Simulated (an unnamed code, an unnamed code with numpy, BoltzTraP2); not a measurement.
# Band extrema and thermoelectric coefficients of Bi2Se3 (Paraguanajuatite), part 2 of 3

How do electrons and holes move in Bi2Se3 (Paraguanajuatite)? Find the band edges, their curvature and the transport coefficients against doping.

unnamed code; DFT LDA, scalar-relativistic, plane waves, PAW.

So far, gap on the ground-state mesh (eV): step 2 (a first look on a coarse mesh) 0.101; step 3 (run at the given cell) 0.0954; step 4 (bands over the whole zone) 0.0954.

### Step 5. Search between mesh points

An extremum need not lie on a mesh point. Small steps around each candidate give slope and curvature, and a Newton step moves towards the true extremum.

File input.yaml:

```yaml
crystal:
  lattice:
    - [2.0714999284, 1.1959810413, 9.545333]
    - [-2.0714999284, 1.1959810413, 9.545333]
    - [0.0, -2.3919620826, 9.545333]
  atoms:
    - { symbol: Bi, position: [0.3998539317, 0.3998539317, 0.3998539317] }
    - { symbol: Bi, position: [0.6001460683, 0.6001460683, 0.6001460683] }
    - { symbol: Se, position: [1.0, 0.0, 0.0] }
    - { symbol: Se, position: [0.2126694294, 0.2126694294, 0.2126694294] }
    - { symbol: Se, position: [0.7873305706, 0.7873305706, 0.7873305706] }
kpoints:
  mp_grid: { grid: [12, 12, 12] }
hamiltonian:
  xc: lda
scf:
  occupations: { method: gaussian, width: 0.01 }
  n_extra_bands: 11
output:
  eigenvalues: true
  eigenstates:
    kpoints:
      - [0.166666667, 0.166666667, -0.5]
      - [0.19091102, 0.142422314, -0.5]
      - [0.18066415, 0.18066415, -0.527994968]
      - [0.278383023, 0.278383023, -0.388283644]
      - [0.193707729, 0.159421036, -0.519795431]
      - [0.173912297, 0.139625604, -0.480204569]
      - [0.262805406, 0.228518713, -0.421004607]
      - [0.10481462, 0.070527927, -0.578995393]
      [... 30 more points cut here ...]
checkpoint:
  read: start.run
  write: ck
  compress: false
  write_wavefunctions: false
  write_every: 100000
```

Started as:

```sh
$ dft run input.yaml --threads 4 --pin off --max-ram 9216MiB --backend cpu --events-out ev --progress --plain --runs-dir out
```

Numbers of over 12 decimals in the logs are rounded to 6 here.

Output:

```text
[...]
Crystal: 5 atoms, lattice volume = 141.890 Å³
Basis set: ecut = 420 eV, 2743 PW (Γ), FFT grids on a1−a3, a2−a3, a3
Bands: 50, of which v1, the nominal top of the filled ones, is band 39 counted from 1 (38 counted from 0)
Symmetry: 12 space group operations
[...]
k-points: 189 of 1728
[...]
SCF iter   2: F=-40323.295861 eV  HF=-40323.295861 eV  |F-HF|=2.18e-11  |Δ(HF+E_count)|=   7.38e-7  Δρ=2.63e-7  dr2=8.55e-11  ethr=1.00e-12  ⟨swp⟩=7.9  Hψ=45038  notcnv=0
SCF 1 converged in 2 iterations: F = -40323.295861 eV  dr2 = 8.55e-11
[...]
SCF converged after 2 iterations
Free energy (F): -40323.295861 eV
[...]
Internal energy: -40323.295861 eV  (E = F + TS)
E sigma→0 (E₀):  -40323.295861 eV
Fermi energy:    8.763262 eV
[...]
--- Band table (eV; the first three rows and the last of 189) ---
  k-point 0: bands = [... 35 lower, 6.9202, 7.5308, 7.5308, 8.7156, 8.8110, 10.0646, 10.0646, 10.7767, ... 7 higher]
  k-point 1: bands = [... 35 lower, 7.2442, 7.4133, 7.4872, 8.3146, 9.4013, 10.2452, 10.3022, 11.0557, ... 7 higher]
  k-point 2: bands = [... 35 lower, 7.4348, 7.4454, 7.6398, 8.0569, 10.0065, 10.4571, 10.7416, 10.8571, ... 7 higher]
  k-point 188: bands = [... 35 lower, 7.1663, 7.3515, 7.3515, 8.2338, 9.2712, 10.3546, 10.3546, 10.6988, ... 7 higher]
```

Elapsed: 18 s, on 4 threads of Arm Neoverse V1, shared host; peak memory 1.1 GiB.

### Step 6. Search between mesh points

input.yaml, the sections that differ from step 5:

```yaml
output:
  eigenvalues: true
  eigenstates:
    kpoints:
      - [0.196884485, 0.196884485, -0.507401574]
      - [0.204965937, 0.188803034, -0.507401574]
      - [0.201550313, 0.201550313, -0.516733229]
      - [0.234123271, 0.234123271, -0.470162788]
      - [0.205898173, 0.194469275, -0.514000051]
      - [0.199299696, 0.187870798, -0.500803096]
      - [0.228930732, 0.217501834, -0.481069776]
      - [0.176267137, 0.164838239, -0.533733371]
      [... 30 more points cut here ...]
# crystal, kpoints, hamiltonian, scf, checkpoint: as in step 5
```

Output:

```text
[...]
Crystal: 5 atoms, lattice volume = 141.890 Å³
Basis set: ecut = 420 eV, 2743 PW (Γ), FFT grids on a1−a3, a2−a3, a3
Bands: 50, of which v1, the nominal top of the filled ones, is band 39 counted from 1 (38 counted from 0)
Symmetry: 12 space group operations
[...]
k-points: 189 of 1728
[...]
--- Band table (eV; the first three rows and the last of 189) ---
  k-point 0: bands = [... 35 lower, 6.9202, 7.5308, 7.5308, 8.7156, 8.8110, 10.0646, 10.0646, 10.7767, ... 7 higher]
  k-point 1: bands = [... 35 lower, 7.2442, 7.4133, 7.4872, 8.3146, 9.4013, 10.2452, 10.3022, 11.0557, ... 7 higher]
  k-point 2: bands = [... 35 lower, 7.4348, 7.4454, 7.6398, 8.0569, 10.0065, 10.4571, 10.7416, 10.8571, ... 7 higher]
  k-point 188: bands = [... 35 lower, 7.1663, 7.3515, 7.3515, 8.2338, 9.2712, 10.3546, 10.3546, 10.6988, ... 7 higher]
[key lines of the parts left out:]
SCF converged after 2 iterations
Free energy (F): -40323.295861 eV
Fermi energy:    8.763262 eV
```

Run time: 18 s. Hardware: 4 threads; peak memory 1.1 GiB; 70 s of CPU time.

### Step 7. Effective masses

The curvature is taken from levels at small steps around each extremum, in 13 directions and at two step lengths.

input.yaml, the sections that differ from step 6:

```yaml
output:
  eigenvalues: true
  eigenstates:
    kpoints:
      - [0.0, 0.0, 0.0]
      - [0.002637516, -0.002637516, 0.0]
      - [0.00152277, 0.00152277, -0.003045541]
      - [0.012153495, 0.012153495, 0.012153495]
      - [0.002941766, -0.000788244, -0.002153522]
      - [0.000788244, -0.002941766, 0.002153522]
      - [0.010458824, 0.006728814, 0.008593819]
      - [-0.006728814, -0.010458824, -0.008593819]
      [... 257 more points cut here ...]
# crystal, kpoints, hamiltonian, scf, checkpoint: as in step 6
```

Output:

```text
[...]
Crystal: 5 atoms, lattice volume = 141.890 Å³
Basis set: ecut = 420 eV, 2743 PW (Γ), FFT grids on a1−a3, a2−a3, a3
Bands: 50, of which v1, the nominal top of the filled ones, is band 39 counted from 1 (38 counted from 0)
Symmetry: 12 space group operations
[...]
k-points: 189 of 1728
[...]
SCF iter   2: F=-40323.295861 eV  HF=-40323.295861 eV  |F-HF|=2.18e-11  |Δ(HF+E_count)|=   7.38e-7  Δρ=2.63e-7  dr2=8.55e-11  ethr=1.00e-12  ⟨swp⟩=7.9  Hψ=45038  notcnv=0
SCF 1 converged in 2 iterations: F = -40323.295861 eV  dr2 = 8.55e-11
[...]
SCF converged after 2 iterations
Free energy (F): -40323.295861 eV
[...]
Internal energy: -40323.295861 eV  (E = F + TS)
E sigma→0 (E₀):  -40323.295861 eV
Fermi energy:    8.763262 eV
[...]
--- Band table (eV; the first three rows and the last of 189) ---
  k-point 0: bands = [... 35 lower, 6.9202, 7.5308, 7.5308, 8.7156, 8.8110, 10.0646, 10.0646, 10.7767, ... 7 higher]
  k-point 1: bands = [... 35 lower, 7.2442, 7.4133, 7.4872, 8.3146, 9.4013, 10.2452, 10.3022, 11.0557, ... 7 higher]
  k-point 2: bands = [... 35 lower, 7.4348, 7.4454, 7.6398, 8.0569, 10.0065, 10.4571, 10.7416, 10.8571, ... 7 higher]
  k-point 188: bands = [... 35 lower, 7.1663, 7.3515, 7.3515, 8.2338, 9.2712, 10.3546, 10.3546, 10.6988, ... 7 higher]
```

Wall time 35 s (4 threads); peak memory 1.1 GiB.

This step gave:

| Item | Value |
| --- | --- |
| gap | 0.0954 eV |
| least direct gap at the extrema | 0.0954 eV |

Principal masses from central differences at 0.008 and 0.03 1/Å; none where several bands meet, where no mass tensor could be fitted or where the gap at the point is too small for a parabola; further search points (duplicates, points on the flank of a listed extremum, points without a mass tensor) are left out. Band extrema:

```tsv
band	point	k1	k2	k3	valleys in the zone	degeneracy	E - E_VBM (eV)	direct gap there (eV)	m1 (m_e)	m2 (m_e)	m3 (m_e)	DOS mass of one valley (m_e)	conductivity mass (m_e)	non-parabolicity (1/eV)
conduction	Γ	0	0	0	1	1	0.0954	0.0954	-	-	-	-	-	-
conduction	(0.18,0.18,0.48)	0.184	0.184	0.485	6	1	0.7515	1.05	0.104	0.156	0.577	0.211	0.169	1.2
conduction	L	0	0	-0.5	3	1	0.7885	1.337	0.0954	0.158	4.09	0.395	0.176	0.97
valence	Γ	0	0	0	1	1	0	0.0954	-	-	-	-	-	-
```

Cartesian directions of the cell. Directional masses, by row:

```tsv
band	point	branch from the edge	offset from the edge (eV)	m along 100 (m_e)	m along 010 (m_e)	m along 001 (m_e)	m along 110 (m_e)	m along 101 (m_e)	m along 011 (m_e)	m along 111 (m_e)
conduction	Γ	1	0	0.0866	0.0866	0.0727	0.0866	0.0794	0.0795	0.0816
conduction	(0.18,0.18,0.48)	1	0	0.104	0.528	0.16	0.173	0.126	0.312	0.187
conduction	L	1	0	0.0954	2.54	0.161	0.184	0.12	0.427	0.198
valence	Γ	1	0	0.162	0.162	0.0725	0.162	0.101	0.101	0.115
```

The refined gap is 0.095 eV, within a few meV of the value on the ground-state mesh. Spin–orbit coupling is left out, and with these heavy atoms it can move the edges and change the masses.

### Step 8. Boltzmann transport at constant relaxation time

Boltzmann transport with one relaxation time: doping only moves the chemical potential, and τ drops out of the Seebeck and Hall coefficients.

This step: DFT LDA, scalar-relativistic, plane waves, PAW (unnamed code with numpy post-processing).

Numbers from this step:

| Item | Value |
| --- | --- |
| hole density-of-states mass at 300 K | 0.13 m_e, all valleys |
| electron density-of-states mass at 300 K | 0.0984 m_e, all valleys; rough where light |
| gap used | 0.0954 eV |

Rigid bands, constant relaxation time; rows that the mesh does not resolve are left out; y agrees with x. Transport, by row, the first 40 of 44 rows:

```tsv
T (K)	doping (cm^-3, + holes)	mu - E_VBM (eV)	S x (uV/K)	S z (uV/K)	sigma/tau x (1/(Ω m s))	sigma/tau z (1/(Ω m s))	kappa_e/tau x (W/(m K s))	kappa_e/tau z (W/(m K s))	S² sigma/tau x (W/(m K² s))	S² sigma/tau z (W/(m K² s))	R_H, B along z (cm³/C)	Lorenz number (1e-8 V²/K²)	conductivity mass (m_e)	minority/majority carriers	mean S with tau ~ 1/DOS (uV/K)
300	-1.00e21	0.8686	-38.6	-69.4	9.07e19	3.73e19	6.35e14	2.31e14	1.35e11	1.80e11	-0.00195	2.29	0.387	3.00e-18	-15.3
300	-3.00e20	0.6337	-26.3	-14.5	3.22e19	3.07e18	2.29e14	2.76e13	2.22e10	6.47e8	-0.0147	2.4	0.376	8.90e-14	-17.6
300	-1.00e20	0.4704	-44.3	-18.1	1.39e19	2.43e18	1.05e14	1.77e13	2.71e10	7.95e8	-0.0509	2.51	0.281	1.50e-10	9.8
300	-3.00e19	0.3324	-54.7	-27.1	5.65e18	1.66e18	4.22e13	1.16e13	1.69e10	1.22e9	-0.204	2.47	0.196	1.00e-7	3.1
300	-1.00e19	0.2333	-80.2	-51	2.36e18	1.01e18	1.67e13	6.43e12	1.52e10	2.63e9	-0.631	2.32	0.148	1.40e-5	-21.5
300	1.00e18	-0.0026	227.6	207.9	1.93e17	1.70e17	2.42e12	1.51e12	1.00e10	7.37e9	5.73	3.81	0.155	0.017	137.1
300	3.00e18	-0.0412	175.5	145	5.21e17	4.36e17	4.69e12	2.92e12	1.60e10	9.15e9	2.12	2.78	0.172	0.0013	82.3
300	1.00e19	-0.0969	137.2	94.3	1.47e18	1.02e18	1.55e13	8.97e12	2.76e10	9.08e9	0.639	3.36	0.214	4.60e-5	19.2
300	3.00e19	-0.1537	146	109.5	3.67e18	1.89e18	3.83e13	2.24e13	7.82e10	2.27e10	0.204	3.58	0.275	1.70e-6	-24.9
300	1.00e20	-0.2122	130.2	139.6	1.07e19	4.59e18	7.72e13	4.32e13	1.81e11	8.93e10	0.0573	2.54	0.326	5.30e-8	-30
300	3.00e20	-0.2732	83	107.9	2.67e19	1.31e19	1.61e14	8.60e13	1.84e11	1.53e11	0.017	2.04	0.381	1.70e-9	12.1
300	1.00e21	-0.3779	29.3	48.8	5.67e19	3.82e19	3.91e14	2.69e14	4.86e10	9.08e10	0.00361	2.31	0.558	8.70e-12	3.9
600	-1.00e21	0.8556	-64.5	-112.4	8.72e19	3.53e19	1.22e15	3.96e14	3.62e11	4.46e11	-0.00193	2.25	0.403	5.10e-10	-1.8
600	-3.00e20	0.6234	-61.9	-112.7	3.16e19	3.97e18	4.92e14	1.23e14	1.21e11	5.04e10	-0.0143	2.75	0.377	1.50e-7	-13.2
600	-1.00e20	0.4504	-86	-43.2	1.35e19	2.34e18	2.02e14	4.02e13	9.95e10	4.37e9	-0.0523	2.53	0.289	1.30e-5	6.7
600	-3.00e19	0.3067	-112.3	-61.1	5.30e18	1.48e18	8.11e13	1.96e13	6.68e10	5.54e9	-0.204	2.51	0.21	6.90e-4	-11.5
600	-1.00e19	0.2035	-151.1	-97.8	2.16e18	8.26e17	3.78e13	1.26e13	4.93e10	7.91e9	-0.616	2.85	0.167	0.015	-58
600	-3.00e18	0.1272	-158.1	-94.7	9.25e17	4.31e17	3.69e13	1.67e13	2.31e10	3.86e9	-1.4	6.61	-	0.18	-102.9
600	-1.00e18	0.095	-101.4	-32.1	6.70e17	3.40e17	4.60e13	2.17e13	6.89e9	3.51e8	-1.54	11.3	-	0.55	-107.7
600	-1.00e17	0.0798	-48.1	19.2	6.03e17	3.21e17	5.07e13	2.38e13	1.39e9	1.18e8	-1.34	13.7	-	0.94	-100.2
600	1.00e17	0.0764	-34.1	31.9	5.94e17	3.19e17	5.16e13	2.42e13	6.89e8	3.24e8	-1.27	14.1	-	0.94	-97.4
600	1.00e18	0.0619	33.4	89.9	5.71e17	3.20e17	5.43e13	2.53e13	6.37e8	2.58e9	-0.836	15.3	-	0.56	-80.6
600	3.00e18	0.0344	162.9	188.5	6.22e17	3.70e17	5.33e13	2.52e13	1.65e10	1.32e10	0.0859	13.6	-	0.21	-30
600	1.00e19	-0.0216	276.3	260.5	1.18e18	7.13e17	4.44e13	2.62e13	9.00e10	4.84e10	0.499	6.24	0.283	0.027	49.5
600	3.00e19	-0.0857	257.1	249.2	2.99e18	1.67e18	5.89e13	4.31e13	1.97e11	1.04e11	0.206	3.51	0.333	0.0027	42.2
600	1.00e20	-0.1627	202.8	222.3	8.64e18	4.55e18	1.18e14	8.61e13	3.55e11	2.25e11	0.0585	2.46	0.387	1.90e-4	-1.3
600	3.00e20	-0.2425	141.2	174.7	2.20e19	1.23e19	2.60e14	1.82e14	4.39e11	3.75e11	0.0175	2.08	0.45	1.30e-5	-5.3
600	1.00e21	-0.3583	81.4	115.2	5.20e19	3.64e19	7.43e14	5.76e14	3.45e11	4.83e11	0.00369	2.45	0.602	4.30e-7	4.8
900	-1.00e21	0.833	-86	-141	8.33e19	3.36e19	1.74e15	5.53e14	6.17e11	6.69e11	-0.00197	2.24	0.422	7.80e-7	2.3
900	-3.00e20	0.5979	-101.3	-188.6	3.09e19	5.50e18	7.60e14	2.33e14	3.17e11	1.96e11	-0.0137	2.9	0.377	5.40e-5	-8.5
900	-1.00e20	0.4192	-127.4	-109.2	1.28e19	2.38e18	3.16e14	1.03e14	2.08e11	2.84e10	-0.0527	2.91	0.302	0.0016	-5
900	-3.00e19	0.2683	-156.4	-85.6	5.02e18	1.34e18	1.68e14	6.23e13	1.23e11	9.79e9	-0.189	3.89	-	0.036	-38.9
900	-1.00e19	0.1784	-137.1	-23.8	2.67e18	9.24e17	1.84e14	8.28e13	5.03e10	5.25e8	-0.36	7.99	-	0.26	-83.2
900	-3.00e18	0.138	-82	53.3	2.11e18	8.39e17	2.18e14	9.87e13	1.42e10	2.39e9	-0.388	11.7	-	0.67	-94.1
900	-1.00e18	0.1264	-57	82.1	2.01e18	8.32e17	2.28e14	1.03e14	6.52e9	5.60e9	-0.373	12.8	-	0.87	-95.3
900	-1.00e17	0.1213	-44.6	95.5	1.97e18	8.33e17	2.32e14	1.04e14	3.91e9	7.59e9	-0.363	13.2	-	0.99	-95.4
900	1.00e17	0.1201	-41.7	98.5	1.96e18	8.33e17	2.33e14	1.04e14	3.41e9	8.07e9	-0.36	13.3	-	0.99	-95.3
900	1.00e18	0.1151	-28.6	112	1.93e18	8.36e17	2.37e14	1.06e14	1.58e9	1.05e10	-0.347	13.7	-	0.88	-95.1
900	3.00e18	0.1041	2.2	141.7	1.88e18	8.48e17	2.44e14	1.08e14	8700000	1.70e10	-0.309	14.4	-	0.68	-93.6
900	1.00e19	0.0698	108.3	228.6	1.89e18	9.61e17	2.51e14	1.09e14	2.21e10	5.02e10	-0.139	14.3	-	0.3	-79.3
```

Mean of the diagonal. The Seebeck coefficient by p-type doping:

```tsv
p-type doping (cm^-3)	300 K (μV/K)	600 K (μV/K)	900 K (μV/K)
1.0e17	-	-12.1	5
1.0e18	221	52.2	18.3
3.0e18	165	171	48.7
1.0e19	123	271	148
3.0e19	134	254	272
1.0e20	133	209	272
3.0e20	91.3	152	213
1.0e21	35.8	92.7	149
```

The density of states has structure finer than the step of the table below, so its rows give means over 0.1 eV, whole bins alone (the curve runs from -1.5 to 1.58 eV). Peaks (eV: height): -1.22: 5.76, -0.64: 6.08, 1.48: 3.86.

Table of density of states by energy, zero at the valence-band maximum; means over each step:

energy (eV), density of states (states/eV/cell) and a bar:
```
     -1.4       4.19 #######################
     -1.3       4.75 ##########################
     -1.2       5.41 ##############################
     -1.1       4.59 #########################
     -1.0       3.89 ######################
     -0.9       3.55 ####################
     -0.8       4.35 ########################
     -0.7       5.13 ############################
     -0.6       4.81 ###########################
     -0.5       2.60 ##############
     -0.4       1.28 #######
     -0.3       0.85 #####
     -0.2       0.19 #
     -0.1       0.02 
      0.0       0.00 
      0.1       0.00 
      0.2       0.01 
      0.3       0.03 
      0.4       0.07 
      0.5       0.14 #
      0.6       0.20 #
      0.7       0.22 #
      0.8       0.56 ###
      0.9       0.91 #####
      1.0       1.14 ######
      1.1       1.57 #########
      1.2       2.10 ############
      1.3       2.79 ###############
      1.4       3.13 #################
      1.5       3.64 ####################
```

The hot, lightly doped rows show conduction by both carriers. Its onset is set by the gap, which a semilocal level does not get right.

Settings: bands on 12×12×12 points, 1078 star functions (5 a point), sums on 90×90×90; no shift of the gap.

[end of part 2 of 3]

[Launcher and loader lines and one remark on files are left out of these logs.]

[Logs are printed without paths, hosts, clocks, repeated set-up lines and the standing remarks that a program may print on its own settings, such as how far it seeks lower states.]

[Hosts, paths, dates, database ids (printed as entryN), source tags and the programs' standing remarks are cut or masked in the printed files.]
